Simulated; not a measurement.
An input for the program (NaNbO3 (Lueshite)):

```yaml
crystal:
  lattice:
    - [2.7428292764, 1.5835732211, 4.576709489]
    - [-2.7428292764, 1.5835732211, 4.576709489]
    - [0.0, -3.1671464421, 4.576709489]
  atoms:
    - { symbol: Na, position: [0.0019519153, 0.0019519153, 0.0019519153] }
    - { symbol: Na, position: [0.5019519153, 0.5019519153, 0.5019519153] }
    - { symbol: Nb, position: [0.7394924672, 0.7394924672, 0.7394924672] }
    - { symbol: Nb, position: [0.2394924672, 0.2394924672, 0.2394924672] }
    - { symbol: O, position: [0.9705623908, 0.4124732411, 0.5405199856] }
    - { symbol: O, position: [0.4124732411, 0.5405199856, 0.9705623908] }
    - { symbol: O, position: [0.5405199856, 0.9705623908, 0.4124732411] }
    - { symbol: O, position: [0.9124732411, 0.4705623908, 0.0405199856] }
    - { symbol: O, position: [0.0405199856, 0.9124732411, 0.4705623908] }
    - { symbol: O, position: [0.4705623908, 0.0405199856, 0.9124732411] }
kpoints:
  mp_grid: { grid: [4, 4, 4] }
hamiltonian:
  xc: lda
scf:
  occupations: { method: fixed }
gw:
  n_empty_bands: 303
  ecut_chi: 108
  qp_bands: [v3, c3]
  qp_kpoints: band_edges
  screening: { model: contour_deformation }
```

```sh
dft run input.yaml --threads 3 --pin off --max-ram 92160MiB --backend cuda --events-out ev --progress --plain --runs-dir out --devices 1 --max-vram 13GiB  # rebuilt from the run's record
```

**Question.** How long will it take on 1 × NVIDIA H100 80GB HBM3 (shared by 6 runs) with 3 threads of AMD EPYC 7R13 (Zen 3), shared host, and how much memory?

It took 31 s; on shared hardware allow 16 s to 63 s. Peak host memory was 1.5 GiB. The sizes that set the cost: 2331 plane waves a state, 13 irreducible k points, 343 bands summed, 313 plane waves in the screening and 7 SCF cycles.

The screening grows as filled bands × empty bands × pairs of k points, times the square of the screening basis for the matrix.

[Paths, hosts, dates, memory and timing lines, banners, echoed tables and standing remarks are left out of the program output.]

[Logs are printed without paths, hosts, clocks, repeated set-up lines and the standing remarks that a program may print on its own settings, such as how far it seeks lower states.]

[Runs of the session that timed out or met a known fault of the program may be left out.]

[Cells called generated may have been cut or substituted from an entry of the Crystallography Open Database or the Materials Project.]

[Hosts, paths, dates, database ids (printed as entryN), source tags and the programs' standing remarks are cut or masked in the printed files.]
